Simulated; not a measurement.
**CaF2 (Fm-3m): the host for defect calculations**

Aim: the runs on the perfect crystal CaF2 (Fm-3m) that a defect calculation needs first.

Method: plane-wave PAW DFT, PBE; relaxation of the defect-free supercell in its symmetry, in the first sound run; inputs show where later runs differ.

### 1. The structure

The structure is cubic, space group Fm-3m (No. 225). The conventional cell has a = 5.512 Å, b = 5.512 Å, c = 5.512 Å, α = 90.00°, β = 90.00°, γ = 90.00°. Ca has 8 F at 2.39 Å nearest. F has 4 Ca at 2.39 Å nearest. Farther neighbours and most contacts between anions are not listed.

### 2. Defect free supercell relaxed in its symmetry

This cell, the one that will hold the defects, is built from the relaxed host. Symmetry fixes every atom, so this run gives the energy of the symmetric cell at the supercell's k-points, the reference for the test of stability.

pristine.symmetric/input.yaml

```yaml
crystal:
  lattice:
    - [0.0, 5.5117591402, 5.5117591402]
    - [5.5117591402, 0.0, 5.5117591402]
    - [5.5117591402, 5.5117591402, 0.0]
  atoms:
    - { symbol: Ca, position: [0.0, 0.0, 0.0] }
    - { symbol: F, position: [0.375, 0.375, 0.375] }
    - { symbol: F, position: [0.125, 0.125, 0.125] }
    - { symbol: Ca, position: [0.0, 0.0, 0.5] }
    - { symbol: F, position: [0.375, 0.375, 0.875] }
    - { symbol: F, position: [0.125, 0.125, 0.625] }
    - { symbol: Ca, position: [0.0, 0.5, 0.0] }
    - { symbol: F, position: [0.375, 0.875, 0.375] }
    - { symbol: F, position: [0.125, 0.625, 0.125] }
    - { symbol: Ca, position: [0.0, 0.5, 0.5] }
    - { symbol: F, position: [0.375, 0.875, 0.875] }
    - { symbol: F, position: [0.125, 0.625, 0.625] }
    - { symbol: Ca, position: [0.5, 0.0, 0.0] }
    - { symbol: F, position: [0.875, 0.375, 0.375] }
    - { symbol: F, position: [0.625, 0.125, 0.125] }
    - { symbol: Ca, position: [0.5, 0.0, 0.5] }
    - { symbol: F, position: [0.875, 0.375, 0.875] }
    - { symbol: F, position: [0.625, 0.125, 0.625] }
    - { symbol: Ca, position: [0.5, 0.5, 0.0] }
    - { symbol: F, position: [0.875, 0.875, 0.375] }
    - { symbol: F, position: [0.625, 0.625, 0.125] }
    - { symbol: Ca, position: [0.5, 0.5, 0.5] }
    - { symbol: F, position: [0.875, 0.875, 0.875] }
    - { symbol: F, position: [0.625, 0.625, 0.625] }
basis:
  ecutwfc: 420
  xc_grid: 2
hamiltonian:
  xc: pbe
kpoints:
  mp_grid: { grid: [1, 1, 1] }
scf:
  occupations: { method: fermi_dirac, width: 0.01 }
  max_iter: 100
  lower_state_search: "off"
output:
  forces: true
relax:
  f_tol: 0.015
  max_steps: 60
  escape_saddle: false
checkpoint:
  write: "../pristine.symmetric.run"
  compress: false
  write_wavefunctions: false
  write_every: 100000
```

Command:

```bash
$ dft run input.yaml --threads 4 --pin off --max-ram 9420MiB --backend cpu --events-out ev --progress --plain --runs-dir out
```

Numbers of over 12 decimals in the logs are rounded to 6 here.

Output:

```text
[... repeated set-up lines and file paths are left out, and long positions are rounded to six places ...]
Engine: dft, aarch64-unknown-linux-gnu
Pseudopotentials: kind: paw
Pseudopotential: Ca, paw, valence charge 10, recommended cutoff 420 eV (normal), Ca.paw
Pseudopotential: F, paw, valence charge 7, recommended cutoff 420 eV (normal), F.paw
Functional definition: PBE
  parameter kappa = 0.804
  parameter beta = 0.066725
  exchange = pbe_x(kappa = kappa, mu = beta*pi^2/3)
  correlation = pbe_c(beta = beta)
Crystal: 24 atoms, lattice volume = 334.889 Å³
Basis set: ecut = 420 eV, 6567 PW (Γ), exchange–correlation on 108×108×108 points (8 copies of the dense FFT grid, shifted against one another)
Bands: 120, of which v1, the nominal top of the filled ones, is band 96 counted from 1 (95 counted from 0)
Symmetry: 384 space group operations
Space group: Fm-3m (ITA 225), of the structure as read, at distance tolerance 6.9e-5 Å
k-points: 1
Non-local potential: Ca, projectors of the file, l = 0: 3, l = 1: 2, l = 2: 2
Non-local potential: F, projectors of the file, l = 0: 2, l = 1: 2, l = 2: 1
PAW form: soft (Blöchl's): semilocal exchange-correlation on the pseudo side does not see the compensation charge
PAW one-centre angular grid: Ca, 110 points (default); XC on 64 Gauss nodes
PAW one-centre angular grid: F, 110 points (default); XC on 64 Gauss nodes
Initial density: superposition of atomic densities (neutral atoms: chi_scale 0, normalization atom), corrected by the library's trained network
Initial wavefunctions: pseudopotential atomic-orbital guess
Functional: x = pbe(κ = 0.804, μ = 0.219515), c = pbe(β = 0.066725)
SCF iter   1: F=—  HF=-27518.210893 eV  |F-HF|=—  |Δ(HF+E_count)|=         —  Δρ=1.21e-3  dr2=3.69e-3  ethr=1.77e-3  ⟨swp⟩=11.0  Hψ=644  notcnv=0  defer=3
preconditioner: auto → Resta (q_TF=auto, 2.487 Å⁻¹)  ε∞=3.2  [insulator: Δε(μ)=7.141 eV  Ē_g=17.990 eV  σ=0.010 eV  W_gap=1.00  n_scr=88 (ndim 8)  ℏωp=26.9 eV  f_vac=0.127  D(μ)=0.00/eV (n_scr^D=0)  ε∞_Penn≈3.2]
SCF iter   2: F=—  HF=-27518.213393 eV  |F-HF|=—  |Δ(HF+E_count)|=   2.50e-3  Δρ=4.92e-4  dr2=2.71e-4  ethr=1.92e-6  ⟨swp⟩=2.0  Hψ=238  notcnv=0  defer=20
SCF iter   3: F=—  HF=-27518.213867 eV  |F-HF|=—  |Δ(HF+E_count)|=   4.74e-4  Δρ=1.99e-4  dr2=5.93e-5  ethr=1.41e-7  ⟨swp⟩=2.0  Hψ=148  notcnv=0  defer=20
SCF iter   4: F=—  HF=-27518.211589 eV  |F-HF|=—  |Δ(HF+E_count)|=   2.28e-3  Δρ=2.53e-5  dr2=2.83e-6  ethr=3.09e-8  ⟨swp⟩=2.0  Hψ=197  notcnv=0  defer=20
iter 5 did not close the SCF: its close was put off for the readings that it lacked (scf_convergence_deferred on its scf_iter line)
SCF iter   5: F=-27518.211590 eV  HF=-27518.211590 eV  |F-HF|=2.09e-7  |Δ(HF+E_count)|=   1.30e-6  Δρ=5.40e-6  dr2=7.92e-8  ethr=1.47e-9  ⟨swp⟩=3.0  Hψ=163  notcnv=0  defer=20
SCF iter   6: F=-27518.211590 eV  HF=-27518.211590 eV  |F-HF|=3.53e-8  |Δ(HF+E_count)|=   2.07e-7  Δρ=1.81e-6  dr2=1.25e-8  ethr=4.13e-11  ⟨swp⟩=2.0  Hψ=320  notcnv=0
SCF 1 converged in 6 iterations: F = -27518.211590 eV  dr2 = 1.25e-8
  greatest PAW one-centre occupation: 0.995 electrons in one spin orbital (limit 2), on the Ca atom at site 21 (counted from 0), in its partial waves of l = 0
relax step   1: F+E_penalty+E_count = -27518.21159042 eV  Δ(F+E_penalty+E_count) = +0.000e0 eV  max|allowed force component| = 7.978e-25 eV/Å  Δτ_max = 0.0000 Å  (6 SCF iters, accepted)
SCF converged after 6 iterations
Free energy (F): -27518.211590 eV
Harris-Foulkes:  -27518.211590 eV  (|F-HF|=3.53e-8)
Internal energy: -27518.211590 eV  (E = F + TS)
E sigma→0 (E₀):  -27518.211590 eV
Fermi energy:    6.659430 eV
--- Per-component energies (eV) ---
  E_band       = -1542.239137
  E_kinetic    = 5545.341875
  E_local      = -14488.853747  (includes V_loc(G=0)·N_el)
  E_nonlocal   = 1680.389308
  E_hartree    = 5160.611490
  E_xc         = -2390.575061
  E_vxc        = -3026.318381  (∫ρ·V_xc dr)
  E_paw        = -10076.002806  (= ΣΔE_a)
  E_vpaw       = -1574.055406  (= ΣTr[D̂ρ^β])
  E_aug_tail   = 0.032688  (compensation charges beyond the density's cutoff)
  E_ewald      = -12949.155338
  E_smearing   = -0.000000  (= −TS)
  E_closure    = -0.000000  (closes the sum)
  Σ components = -27518.211590   (vs F -27518.211590, Δ=0.00e0)
--- Forces (eV/Å), atoms counted from 1 ---
  atom   1  Ca    -0.00000000    -0.00000000     0.00000000
  atom   2  F     -0.00000000     0.00000000    -0.00000000
  atom   3  F     -0.00000000    -0.00000000     0.00000000
  atom   4  Ca    -0.00000000    -0.00000000    -0.00000000
  atom   5  F     -0.00000000    -0.00000000     0.00000000
  atom   6  F     -0.00000000    -0.00000000    -0.00000000
  atom   7  Ca    -0.00000000    -0.00000000    -0.00000000
  atom   8  F     -0.00000000     0.00000000     0.00000000
  atom   9  F      0.00000000     0.00000000     0.00000000
  atom  10  Ca    -0.00000000    -0.00000000     0.00000000
  atom  11  F     -0.00000000    -0.00000000     0.00000000
  atom  12  F      0.00000000     0.00000000     0.00000000
  atom  13  Ca    -0.00000000    -0.00000000     0.00000000
  atom  14  F     -0.00000000     0.00000000    -0.00000000
  atom  15  F      0.00000000    -0.00000000     0.00000000
  atom  16  Ca    -0.00000000     0.00000000    -0.00000000
  atom  17  F     -0.00000000    -0.00000000     0.00000000
  atom  18  F     -0.00000000    -0.00000000    -0.00000000
  atom  19  Ca    -0.00000000    -0.00000000    -0.00000000
  atom  20  F     -0.00000000    -0.00000000    -0.00000000
  atom  21  F     -0.00000000    -0.00000000    -0.00000000
  atom  22  Ca    -0.00000000    -0.00000000    -0.00000000
  atom  23  F     -0.00000000    -0.00000000    -0.00000000
  atom  24  F     -0.00000000     0.00000000    -0.00000000
  max |Σ_I F_I| component: 5.67e-24 eV/Å
--- Relaxed structure (1 steps of the walk, 1 accepted, 0 SCFs on fresh bases) ---
  F+E_penalty+E_count = -27518.21159042 eV   max|allowed force component| = 7.978e-25 eV/Å
  atoms:
    - { symbol: Ca, position: [0.0, 0.0, 0.0] }
    - { symbol: F, position: [0.375, 0.375, 0.375] }
    - { symbol: F, position: [0.125, 0.125, 0.125] }
    - { symbol: Ca, position: [0.0, 0.0, 0.5] }
    - { symbol: F, position: [0.375, 0.375, 0.875000] }
    - { symbol: F, position: [0.125, 0.125, 0.625] }
    - { symbol: Ca, position: [0.0, 0.5, 0.0] }
    - { symbol: F, position: [0.375, 0.875000, 0.375000] }
    - { symbol: F, position: [0.125, 0.625, 0.125] }
    - { symbol: Ca, position: [0.0, 0.5, 0.5] }
    - { symbol: F, position: [0.375000, 0.875, 0.875000] }
    - { symbol: F, position: [0.125, 0.625, 0.625] }
    - { symbol: Ca, position: [0.5, 0.0, 0.0] }
    - { symbol: F, position: [0.875000, 0.375, 0.375000] }
    - { symbol: F, position: [0.625, 0.125, 0.125] }
    - { symbol: Ca, position: [0.5, 0.0, 0.5] }
    - { symbol: F, position: [0.875, 0.375000, 0.875000] }
    - { symbol: F, position: [0.625, 0.125, 0.625] }
    - { symbol: Ca, position: [0.5, 0.5, 0.0] }
    - { symbol: F, position: [0.875, 0.875, 0.375000] }
    - { symbol: F, position: [0.625, 0.625, 0.125] }
    - { symbol: Ca, position: [0.5, 0.5, 0.5] }
    - { symbol: F, position: [0.875, 0.875, 0.875] }
    - { symbol: F, position: [0.625, 0.625, 0.625] }
```

Run time: 3.5 s. Hardware: 4 threads of Arm Neoverse V1, shared host; peak memory 0.44 GiB.

The forces vanish from the start, and no atom moves.

### 3. Defect free supercell relaxed from displaced atoms

This step: plane-wave PAW DFT, PBE; relaxation of the defect-free supercell from random displacements, a test of the host's stability.

pristine.rattled/input.yaml, as its differences from pristine.symmetric/input.yaml of step 2:

```diff
@@ -45,6 +45,6 @@
   f_tol: 0.015
-  max_steps: 60
-  escape_saddle: false
+  max_steps: 120
+  random_displacement: { amplitude: 0.06, seed: 74 }
 checkpoint:
-  write: "../pristine.symmetric.run"
+  write: "../pristine.rattled.run"
   compress: false
```

Output:

```text
[...]
Crystal: 24 atoms, lattice volume = 334.889 Å³
Basis set: ecut = 420 eV, 6567 PW (Γ), exchange–correlation on 108×108×108 points (8 copies of the dense FFT grid, shifted against one another)
Bands: 120, of which v1, the nominal top of the filled ones, is band 96 counted from 1 (95 counted from 0)
Symmetry: 1 space group operations
k-points: 1
[...]
SCF iter   1: F=—  HF=-27517.986570 eV  |F-HF|=—  |Δ(HF+E_count)|=         —  Δρ=1.25e-3  dr2=3.97e-3  ethr=1.77e-3  ⟨swp⟩=11.0  Hψ=662  notcnv=0
[...]
SCF iter   6: F=-27517.988860 eV  HF=-27517.988860 eV  |F-HF|=1.75e-7  |Δ(HF+E_count)|=   9.06e-7  Δρ=6.28e-6  dr2=7.67e-8  ethr=3.23e-10  ⟨swp⟩=1.0  Hψ=312  notcnv=0
SCF 1 converged in 6 iterations: F = -27517.988860 eV  dr2 = 7.67e-8
[...]
relax step   1: F+E_penalty+E_count = -27517.98885997 eV  Δ(F+E_penalty+E_count) = +0.000e0 eV  max|allowed force component| = 4.510e-1 eV/Å  Δτ_max = 0.0000 Å  (6 SCF iters, dr2 threshold 5.63e-6 eV, accepted)
[... the SCF cycles and remarks between the steps are left out from here to the last step ...]
relax step   2: F+E_penalty+E_count = -27518.16032911 eV  Δ(F+E_penalty+E_count) = -1.715e-1 eV  max|allowed force component| = 2.679e-1 eV/Å  Δτ_max = 0.0864 Å  (6 SCF iters, dr2 threshold 1.27e-5 eV, accepted)
relax step   3: F+E_penalty+E_count = -27518.21143523 eV  Δ(F+E_penalty+E_count) = -5.111e-2 eV  max|allowed force component| = 6.578e-3 eV/Å  Δτ_max = 0.0565 Å  (6 SCF iters, dr2 threshold 4.48e-6 eV, accepted)
iter 1 solved again at ethr=8.73e-10 eV; its pass at ethr=3.10e-3 eV (dr2=1.68e-6 eV) is discarded
[...]
SCF iter   4: F=-27518.211436 eV  HF=-27518.211436 eV  |F-HF|=9.31e-9  |Δ(HF+E_count)|=   2.83e-7  Δρ=3.53e-6  dr2=2.54e-8  ethr=5.21e-11  ⟨swp⟩=4.0  Hψ=341  notcnv=0
SCF 4 converged in 4 iterations: F = -27518.211436 eV  dr2 = 2.54e-8
relax step   4: F+E_penalty+E_count = -27518.21143575 eV  Δ(F+E_penalty+E_count) = -5.157e-7 eV  max|allowed force component| = 6.618e-3 eV/Å  Δτ_max = 0.0000 Å  (4 SCF iters, accepted)
SCF converged after 4 iterations
Free energy (F): -27518.211436 eV
[...]
Internal energy: -27518.211436 eV  (E = F + TS)
E sigma→0 (E₀):  -27518.211436 eV
Fermi energy:    6.659401 eV
[...]
--- Forces (eV/Å), atoms counted from 1 ---
  atom   1  Ca     0.00036476    -0.00045348    -0.00028045
  atom   2  F      0.00049005     0.00553316     0.00465394
  atom   3  F     -0.00061967    -0.00053772     0.00100372
  atom   4  Ca     0.00000389     0.00078195     0.00101702
  atom   5  F      0.00050048    -0.00297845    -0.00026233
  atom   6  F     -0.00068032    -0.00048491     0.00313818
  atom   7  Ca     0.00070357    -0.00164818     0.00322094
  atom   8  F     -0.00448309     0.00254372    -0.00059292
  atom   9  F     -0.00174171     0.00040844     0.00001178
  atom  10  Ca    -0.00129604     0.00075028     0.00215267
  atom  11  F      0.00168521     0.00153079    -0.00248409
  atom  12  F      0.00360990    -0.00587555    -0.00185229
  atom  13  Ca     0.00095282    -0.00064112    -0.00131441
  atom  14  F      0.00020051    -0.00364411    -0.00567570
  atom  15  F      0.00091519    -0.00019562    -0.00648739
  atom  16  Ca     0.00294042     0.00157358    -0.00399316
  atom  17  F      0.00287156     0.00136534    -0.00340827
  atom  18  F     -0.00080315     0.00182054     0.00202839
  atom  19  Ca    -0.00007104    -0.00153230    -0.00213763
  atom  20  F      0.00029985    -0.00325016     0.00178213
  atom  21  F     -0.00441278    -0.00212074     0.00039685
  atom  22  Ca     0.00359637    -0.00018856    -0.00164879
  atom  23  F     -0.00107585     0.00315999     0.00404268
  atom  24  F     -0.00381076     0.00404244     0.00661485
  max |Σ_I F_I| component: 1.40e-4 eV/Å
--- Relaxed structure (4 steps of the walk, 4 accepted, 0 SCFs on fresh bases) ---
  F+E_penalty+E_count = -27518.21143575 eV   max|allowed force component| = 6.618e-3 eV/Å
  atoms:
    - { symbol: Ca, position: [0.001727, -0.000347, -0.000575] }
    - { symbol: F, position: [0.376066, 0.374629, 0.374341] }
    - { symbol: F, position: [0.126233, 0.124586, 0.124526] }
    - { symbol: Ca, position: [0.001614, -0.000397, 0.499552] }
    - { symbol: F, position: [0.376693, 0.374211, 0.875036] }
    - { symbol: F, position: [0.126396, 0.124270, 0.625068] }
    - { symbol: Ca, position: [0.001720, 0.499560, -0.000444] }
    - { symbol: F, position: [0.376493, 0.875411, 0.374074] }
    - { symbol: F, position: [0.126551, 0.625242, 0.124087] }
    - { symbol: Ca, position: [0.001537, 0.499679, 0.499555] }
    - { symbol: F, position: [0.377127, 0.874790, 0.874259] }
    - { symbol: F, position: [0.127423, 0.624451, 0.624429] }
    - { symbol: Ca, position: [0.501674, -0.000252, -0.000578] }
    - { symbol: F, position: [0.877219, 0.374679, 0.374417] }
    - { symbol: F, position: [0.627389, 0.124795, 0.124182] }
    - { symbol: Ca, position: [0.501651, -0.000186, 0.499257] }
    - { symbol: F, position: [0.876714, 0.375290, 0.873974] }
    - { symbol: F, position: [0.626505, 0.125226, 0.624020] }
    - { symbol: Ca, position: [0.501662, 0.499812, -0.000587] }
    - { symbol: F, position: [0.876603, 0.874172, 0.375084] }
    - { symbol: F, position: [0.626469, 0.624369, 0.125117] }
    - { symbol: Ca, position: [0.501685, 0.499670, 0.499413] }
    - { symbol: F, position: [0.876112, 0.874542, 0.874475] }
    - { symbol: F, position: [0.625955, 0.624705, 0.624534] }
```

The job ended after 4.9 s (4 threads; peak memory 0.45 GiB).

Relaxation path:

| step | energy less that of the first step (eV) | largest force component (eV/Å) |
| --- | --- | --- |
| 1 | 0.0000 | 0.4510 |
| 2 | -0.1715 | 0.2679 |
| 3 | -0.2226 | 0.0066 |
| 4 | -0.2226 | 0.0066 |

Final coordinates:

```xyz
24
Lattice="0.0000 5.5118 5.5118 5.5118 0.0000 5.5118 5.5118 5.5118 0.0000" Properties=species:S:1:pos:R:3 pbc="T T T"
Ca   -0.0051    0.0063    0.0076
F     4.1281    4.1361    4.1377
F     1.3730    1.3821    1.3825
Ca    2.7512    2.7623    0.0067
F     6.8855    6.8992    4.1388
F     4.1302    4.1419    1.3816
Ca    2.7510    0.0070    2.7629
F     6.8869    4.1369    6.9002
F     4.1301    1.3815    4.1437
Ca    5.5075    2.7619    2.7626
F     9.6403    6.8973    6.9003
F     6.8835    4.1440    4.1441
Ca   -0.0046    2.7619    2.7637
F     4.1288    6.8987    6.9002
F     1.3723    4.1425    4.1459
Ca    2.7508    5.5168    2.7640
F     6.8856    9.6494    6.9007
F     4.1297    6.8926    4.1434
Ca    2.7516    2.7618    5.5199
F     6.8856    6.8990    9.6498
F     4.1310    4.1426    6.8943
Ca    5.5067    5.5178    5.5192
F     9.6402    9.6488    9.6492
F     6.8855    6.8924    6.8933
```

The relaxation ends 9.3 meV an atom lower than the displaced start, with a largest force component of 0.0066 eV/Å.

[end of part 1 of 2]

[Logs are printed without paths, hosts, clocks, repeated set-up lines and the standing remarks that a program may print on its own settings, such as how far it seeks lower states.]

[Hosts, paths, dates, database ids (printed as entryN), source tags and the programs' standing remarks are cut or masked in the printed files.]

[Runs of the host that timed out are not shown.]

[For some hosts the program warned that the k-mesh of the response run may be too coarse for force constants and the static dielectric constant; such warnings are not always shown.]
